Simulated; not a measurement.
# Sensitivity of the G0W0 gap of CrPbO4 (Crocoite)

Aim: change settings of a G0W0 run on CrPbO4 (Crocoite) and see what moves.

Program: an electronic-structure code. Level of theory: G0W0 on LDA, plane waves, PAW. Results are calculated unless marked as measured.

### 1. Set-up

The structure is monoclinic, space group P2_1/c (No. 14). The conventional cell has a = 6.790 Å, b = 7.430 Å, c = 8.718 Å, α = 90.00°, β = 127.10°, γ = 90.00°. Nearest to Cr lie 4 O at 1.63 to 1.66 Å. Nearest to Pb lie 6 O at 2.46 to 2.73 Å. Nearest to O lie 1 Cr at 1.66 Å and 2 Pb at 2.46 to 2.54 Å. Nearest to O lie 1 Cr at 1.64 Å and 1 Pb at 2.47 Å. Nearest to O lie 1 Cr at 1.64 Å and 1 Pb at 2.53 Å. Nearest to O lie 1 Cr at 1.63 Å and 2 Pb at 2.56 to 2.73 Å. Farther neighbours and most contacts between anions are not listed.

Geometry: measured cell, ions relaxed with LDA. The runs that relaxed it are not among those shown. Spin-orbit coupling is left out unless a step names it. The default PAW set here is soft_2. Its files were made with PBE.

### 2. The base run: 2×2×2 mesh, 427 empty bands, screening to 66 eV

Now the one-shot GW correction: screening in the RPA, then the self-energy of the levels asked for.

File input.yaml:

```yaml
crystal:
  lattice:
    - [6.79, 0.0, 0.0]
    - [0.0, 7.43, 0.0]
    - [-5.2586571924, 0.0, 6.9533725059]
  atoms:
    - { symbol: Cr, position: [0.6827455781, 0.1648256637, 0.7987421291] }
    - { symbol: Cr, position: [0.3172544219, 0.6648256637, 0.7012578709] }
    - { symbol: Cr, position: [0.3172544219, 0.8351743363, 0.2012578709] }
    - { symbol: Cr, position: [0.6827455781, 0.3351743363, 0.2987421291] }
    - { symbol: Pb, position: [0.1871410961, 0.1341125341, 0.7842370291] }
    - { symbol: Pb, position: [0.8128589039, 0.6341125341, 0.7157629709] }
    - { symbol: Pb, position: [0.8128589039, 0.8658874659, 0.2157629709] }
    - { symbol: Pb, position: [0.1871410961, 0.3658874659, 0.2842370291] }
    - { symbol: O, position: [0.6494316439, 0.0945511798, 0.9623487129] }
    - { symbol: O, position: [0.3505683561, 0.5945511798, 0.5376512871] }
    - { symbol: O, position: [0.3505683561, 0.9054488202, 0.0376512871] }
    - { symbol: O, position: [0.6494316439, 0.4054488202, 0.4623487129] }
    - { symbol: O, position: [0.8549356126, 0.3467126587, 0.8754310506] }
    - { symbol: O, position: [0.1450643874, 0.8467126587, 0.6245689494] }
    - { symbol: O, position: [0.1450643874, 0.6532873413, 0.1245689494] }
    - { symbol: O, position: [0.8549356126, 0.1532873413, 0.3754310506] }
    - { symbol: O, position: [0.1828208078, 0.5129152685, 0.7454805302] }
    - { symbol: O, position: [0.8171791922, 1.0129152685, 0.7545194698] }
    - { symbol: O, position: [0.8171791922, 0.4870847315, 0.2545194698] }
    - { symbol: O, position: [0.1828208078, -0.0129152685, 0.2454805302] }
    - { symbol: O, position: [0.4038137271, 0.2105375638, 0.6106746281] }
    - { symbol: O, position: [0.5961862729, 0.7105375638, 0.8893253719] }
    - { symbol: O, position: [0.5961862729, 0.7894624362, 0.3893253719] }
    - { symbol: O, position: [0.4038137271, 0.2894624362, 0.1106746281] }
kpoints:
  mp_grid: { grid: [2, 2, 2] }
hamiltonian:
  xc: lda
scf:
  occupations: { method: fixed }
gw:
  n_empty_bands: 427
  ecut_chi: 66
  qp_bands: [v4, c4]
  qp_kpoints: band_edges
  screening: { model: contour_deformation }
```

Command:

```
$ dft run input.yaml --threads 24 --pin off --max-ram 82944MiB --backend cuda --events-out ev --progress --plain --runs-dir out --devices 1 --max-vram 78GiB
```

Numbers of over 12 decimals in the logs are rounded to 6 here.

The program printed:

```text
GPUs: using 1 of 1 available (devices: 1).
Engine: dft, aarch64-unknown-linux-gnu
Pseudopotentials: kind: paw
Pseudopotential: Cr, paw, valence charge 14, recommended cutoff 420 eV (normal), Cr.paw
Pseudopotential: Pb, paw, valence charge 14, recommended cutoff 420 eV (normal), Pb.paw
Pseudopotential: O, paw, valence charge 6, recommended cutoff 420 eV (normal), O.paw
Functional definition: SPW92
  exchange = slater_x
  correlation = pw_c
[...]
Crystal: 24 atoms, lattice volume = 350.796 Å³
Basis set: ecut = 420 eV, 6843 PW (Γ)
Bands: 128, of which v1, the nominal top of the filled ones, is band 104 counted from 1 (103 counted from 0)
Symmetry: 4 space group operations
Space group: P21/c (ITA 14), of the structure as read, at distance tolerance 7.1e-5 Å
k-points: 8
Non-local potential: Cr, projectors of the file, l = 0: 3, l = 1: 2, l = 2: 3, l = 3: 1
Non-local potential: Pb, projectors of the file, l = 0: 2, l = 1: 2, l = 2: 2, l = 3: 2
Non-local potential: O, projectors of the file, l = 0: 2, l = 1: 2, l = 2: 1
PAW form: soft (Blöchl's): semilocal exchange-correlation on the pseudo side does not see the compensation charge
PAW frozen core: Cr, regenerated for the run's functional, and the local potential with it (the file was generated under x = pbe(κ = 0.804, μ = 0.219515), c = pbe(β = 0.066725))
PAW frozen core: Pb, regenerated for the run's functional, and the local potential with it (the file was generated under x = pbe(κ = 0.804, μ = 0.219515), c = pbe(β = 0.066725))
PAW frozen core: O, regenerated for the run's functional, and the local potential with it (the file was generated under x = pbe(κ = 0.804, μ = 0.219515), c = pbe(β = 0.066725))
PAW one-centre angular grid: Cr, 590 points (default); XC on 64 Gauss nodes
PAW one-centre angular grid: Pb, 590 points (default); XC on 64 Gauss nodes
PAW one-centre angular grid: O, 110 points (default); XC on 64 Gauss nodes
Initial density: superposition of atomic densities (neutral atoms: chi_scale 0, normalization atom), corrected by the library's trained network
Initial wavefunctions: pseudopotential atomic-orbital guess
[...]
Functional: x = slater, c = lda
SCF iter   1: F=—  HF=-68584.890297 eV  |F-HF|=—  |Δ(HF+E_count)|=         —  Δρ=1.95e-2  dr2=1.33e0  ethr=1.77e-3  ⟨swp⟩=5.0  Hψ=3590  notcnv=0  defer=167
preconditioner: auto → Resta (q_TF=auto, 2.501 Å⁻¹)  ε∞=5.9  [insulator: Δε(μ)=1.662 eV  Ē_g=11.895 eV  n_scr=90 (ndim 8)  ℏωp=26.3 eV  f_vac=0.081  ε∞_Penn≈5.9]
SCF iter   2: F=—  HF=-68584.942695 eV  |F-HF|=—  |Δ(HF+E_count)|=   5.24e-2  Δρ=2.66e-2  dr2=2.58e0  ethr=6.39e-4  ⟨swp⟩=2.0  Hψ=1601  notcnv=0  defer=131
SCF iter   3: F=—  HF=-68584.675790 eV  |F-HF|=—  |Δ(HF+E_count)|=   2.67e-1  Δρ=5.04e-3  dr2=7.38e-2  ethr=6.39e-4  ⟨swp⟩=2.0  Hψ=1355  notcnv=0  defer=130
SCF iter   4: F=—  HF=-68584.659543 eV  |F-HF|=—  |Δ(HF+E_count)|=   1.62e-2  Δρ=1.39e-3  dr2=4.76e-3  ethr=3.55e-5  ⟨swp⟩=2.0  Hψ=1299  notcnv=0  defer=172
SCF iter   5: F=—  HF=-68584.659103 eV  |F-HF|=—  |Δ(HF+E_count)|=   4.39e-4  Δρ=9.99e-4  dr2=3.52e-3  ethr=2.29e-6  ⟨swp⟩=2.0  Hψ=1579  notcnv=0  defer=176
SCF iter   6: F=—  HF=-68584.658605 eV  |F-HF|=—  |Δ(HF+E_count)|=   4.98e-4  Δρ=2.24e-4  dr2=1.62e-4  ethr=1.69e-6  ⟨swp⟩=2.0  Hψ=1275  notcnv=0  defer=159
[...]
SCF iter  10: F=—  HF=-68584.658620 eV  |F-HF|=—  |Δ(HF+E_count)|=   3.55e-7  Δρ=1.15e-5  dr2=6.18e-7  ethr=1.38e-9  ⟨swp⟩=2.0  Hψ=1312  notcnv=0  defer=128
SCF iter  11: F=—  HF=-68584.658620 eV  |F-HF|=—  |Δ(HF+E_count)|=   1.04e-7  Δρ=1.46e-5  dr2=7.58e-7  ethr=2.97e-10  ⟨swp⟩=2.0  Hψ=1528  notcnv=0  defer=128
SCF iter  12: F=-68584.658620 eV  HF=-68584.658620 eV  |F-HF|=1.14e-8  |Δ(HF+E_count)|=   9.85e-8  Δρ=2.81e-6  dr2=3.42e-8  ethr=4.81e-11  ⟨swp⟩=7.8  Hψ=4155  notcnv=0
SCF 1 converged in 12 iterations: F = -68584.658620 eV  dr2 = 3.42e-8
[...]
NSCF: frozen V_eff on 8 k-points
[...]
SCF converged after 12 iterations
[...]
1   101      4.8091   -25.0281     4.3747   -20.6506  0.7057     4.8063     4.8063  root
     1   102      4.8091   -25.0281     4.3747   -20.6506  0.7057     4.8063     4.8063  root
     1   103      4.9616   -25.0849     4.3045   -20.7834  0.7078     4.9647     4.9647  root
     1   104      4.9616   -25.0849     4.3045   -20.7834  0.7078     4.9647     4.9647  root
     1   105      7.9401   -18.7589    -4.9457   -25.6465  0.7056     9.9770     9.8820  root ?
     1   106      7.9401   -18.7589    -4.9457   -25.6465  0.7056     9.9770     9.8820  root ?
     1   107      8.1604   -19.0858    -4.9018   -25.9190  0.7000    10.1919    10.0918  root ?
     1   108      8.1604   -19.0858    -4.9018   -25.9190  0.7000    10.1919    10.0918  root ?
     2   101      4.9017   -25.3964     4.6318   -20.7307  0.7026     4.8678     4.8678  root
     2   102      4.9017   -25.3964     4.6318   -20.7307  0.7026     4.8678     4.8678  root
     2   103      5.1113   -24.1985     3.3267   -21.0054  0.7267     5.2446     5.2449  root
     2   104      5.1113   -24.1985     3.3267   -21.0054  0.7267     5.2446     5.2449  root
     2   105      7.9501   -18.7470    -4.9224   -25.4501  0.7071     9.9576     9.7307  root ?
     2   106      7.9501   -18.7470    -4.9224   -25.4501  0.7071     9.9576     9.7307  root ?
     2   107      8.0233   -18.8308    -4.8928   -25.6557  0.7061    10.0481     9.9554  root ?
     2   108      8.0233   -18.8308    -4.8928   -25.6557  0.7061    10.0481     9.9554  root ?
[...]
7   101      4.8554   -24.9917     4.2339   -20.7614  0.7096     4.8590     4.8590  root
     7   102      4.8554   -24.9917     4.2339   -20.7614  0.7096     4.8590     4.8590  root
     7   103      5.4068   -23.8447     3.1622   -20.8023  0.7348     5.5264     5.5266  root
     7   104      5.4068   -23.8447     3.1622   -20.8023  0.7348     5.5264     5.5266  root
     7   105      7.7146   -18.3605    -4.9516   -25.2418  0.7132     9.7303     9.6444  root ?
     7   106      7.7146   -18.3605    -4.9516   -25.2418  0.7132     9.7303     9.6444  root ?
     7   107      7.7648   -18.3111    -4.8881   -25.1081  0.7132     9.7673     9.6737  root ?
     7   108      7.7648   -18.3111    -4.8881   -25.1081  0.7132     9.7673     9.6737  root ?
```

Wall time 7.2 s (1 × NVIDIA GB200 (shared by 2 runs) with 24 threads of Arm Neoverse V2, shared host); peak memory 2.3 GiB.

In the SCF lines HF is the Harris–Foulkes energy and dr2 the Hartree energy of the density residual, in eV; the loop may stop once dr2 is under the threshold and the program's other checks hold. Hψ counts applications of the Hamiltonian.

Numbers from this step:

- bands summed: 531
- RPA ε∞ on this mesh (eigenvalues): 4.651, 4.981, 6.693
- plane waves in the screening matrix: 431
- q-points in the mesh: 8
- G0W0 gap on the mesh: 3.560 eV
- k of the valence top: -0.5, 0, -0.5
- k of the conduction bottom: -0.5, 0, 0
- starting gap on the mesh: 1.794 eV
- Z at the valence top: 0.7376
- Z at the conduction bottom: 0.7236
- least direct G0W0 gap on the computed points: 3.638 eV

The gap on the mesh goes from 1.79 eV to 3.56 eV, a correction of +1.77 eV. The program marks an edge row as in doubt. Between the two edge states, bare exchange in place of the xc potential would open the gap by 9.71 eV, and correlation takes back 7.94 eV.

### 3. Variant: no symmetry

input.yaml, as its differences from that of step 2:

```diff
@@ -30,2 +30,3 @@
     - { symbol: O, position: [0.4038137271, 0.2894624362, 0.1106746281] }
+  symmetry: { detect: false }
 kpoints:
@@ -37,4 +38,4 @@
 gw:
-  n_empty_bands: 427
-  ecut_chi: 66
+  n_empty_bands: 370
+  ecut_chi: 60
   qp_bands: [v4, c4]
```

The program printed:

```text
GPUs: using 1 of 1 available (devices: 1).
[...]
Crystal: 24 atoms, lattice volume = 350.796 Å³
Basis set: ecut = 420 eV, 6843 PW (Γ)
Bands: 128, of which v1, the nominal top of the filled ones, is band 104 counted from 1 (103 counted from 0)
Symmetry: 1 space group operations
k-points: 8
[...]
SCF iter   1: F=—  HF=-68584.890297 eV  |F-HF|=—  |Δ(HF+E_count)|=         —  Δρ=1.95e-2  dr2=1.33e0  ethr=1.77e-3  ⟨swp⟩=5.0  Hψ=3590  notcnv=0  defer=167
[...]
SCF iter   6: F=—  HF=-68584.658605 eV  |F-HF|=—  |Δ(HF+E_count)|=   4.98e-4  Δρ=2.24e-4  dr2=1.62e-4  ethr=1.69e-6  ⟨swp⟩=2.0  Hψ=1275  notcnv=0  defer=159
[...]
SCF iter  11: F=—  HF=-68584.658620 eV  |F-HF|=—  |Δ(HF+E_count)|=   8.97e-8  Δρ=1.35e-5  dr2=8.02e-7  ethr=1.40e-9  ⟨swp⟩=2.0  Hψ=1286  notcnv=0  defer=128
[...]
SCF iter  13: F=-68584.658620 eV  HF=-68584.658620 eV  |F-HF|=1.47e-8  |Δ(HF+E_count)|=   1.69e-8  Δρ=2.49e-6  dr2=3.09e-8  ethr=4.81e-11  ⟨swp⟩=8.5  Hψ=3445  notcnv=0
SCF 1 converged in 13 iterations: F = -68584.658620 eV  dr2 = 3.09e-8
[...]
NSCF: frozen V_eff on 8 k-points
[...]
SCF converged after 13 iterations
[...]
0   108      8.2172   -19.2701    -4.9704   -26.2411  0.6971    10.3263    10.2178  root ?
     1   101      4.8091   -25.0281     4.4024   -20.6506  0.7068     4.8339     4.8339  root
     1   102      4.8091   -25.0281     4.4024   -20.6506  0.7068     4.8339     4.8339  root
     1   103      4.9616   -25.0849     4.3338   -20.7834  0.7089     4.9939     4.9940  root
     1   104      4.9616   -25.0849     4.3338   -20.7834  0.7089     4.9939     4.9940  root
     1   105      7.9401   -18.7589    -4.8866   -25.6465  0.7067    10.0330     9.9411  root
     1   106      7.9401   -18.7589    -4.8866   -25.6465  0.7067    10.0330     9.9411  root
     1   107      8.1604   -19.0858    -4.8420   -25.9190  0.7012    10.2491    10.1515  root
     1   108      8.1604   -19.0858    -4.8420   -25.9190  0.7012    10.2491    10.1515  root
[...]
7   105      7.7146   -18.3605    -4.8846   -25.2418  0.7144     9.7935     9.7113  root
     7   106      7.7146   -18.3605    -4.8846   -25.2418  0.7144     9.7935     9.7113  root
     7   107      7.7648   -18.3111    -4.8149   -25.1081  0.7144     9.8298     9.7468  root
     7   108      7.7648   -18.3111    -4.8149   -25.1081  0.7144     9.8298     9.7468  root
```

Wall time 6.3 s (1 × NVIDIA GB200 (shared by 2 runs) with 24 threads); peak memory 2 GiB; 21 s of CPU time.

The G0W0 gap on the mesh is 3.591 eV.

Against the base:

```
              setting  base  variant
          empty bands   427      370
screening cutoff (eV)    66       60
   symmetry detection     -    false
```

```
                                    quantity  variant   base
                    starting gap on the mesh    1.794  1.794
                        G0W0 gap on the mesh    3.591  3.560
least direct G0W0 gap on the computed points    3.669  3.638
                        Z at the valence top    0.739  0.738
                  Z at the conduction bottom    0.725  0.724
```

### 4. What came out

- base: 3.56 eV, 7.2 s
- no symmetry: 3.59 eV, 6.3 s

No symmetry: the gap moves by +0.03 eV. The variant differs from the base in empty bands, screening cutoff and symmetry detection together, so the change can't be laid to one of them. Symmetry itself changes the cost, not the physics. All runs here use a coarse mesh and modest cutoffs; they test settings and are not final values. The 2×2×2 mesh is coarse for this cell (its supercell is 14 Å along the shortest edge). The RPA ε∞ on it, from the LDA start, is 4.65, 4.98 and 6.69; such meshes misread the long-range screening, most where the gap is narrow. The runs have no spin polarisation. For a closed low-spin shell that is the natural state; where a d or f shell is open it is a constraint, and the gap is then not the crystal's own. With d states at the gap, one-shot GW leans hard on its start. The many-body steps are scalar-relativistic: spin-orbit coupling is not in them. The program marks a band-edge row as in doubt, so the gap is less sure than its digits.

[Paths, hosts, dates, memory and timing lines, banners, echoed tables and standing remarks are left out of the program output.]

[Logs are printed without paths, hosts, clocks, repeated set-up lines and the standing remarks that a program may print on its own settings, such as how far it seeks lower states.]

[Runs of the session that timed out or met a known fault of the program may be left out.]

[Cells called generated may have been cut or substituted from an entry of the Crystallography Open Database or the Materials Project.]

[Hosts, paths, dates, database ids (printed as entryN), source tags and the programs' standing remarks are cut or masked in the printed files.]
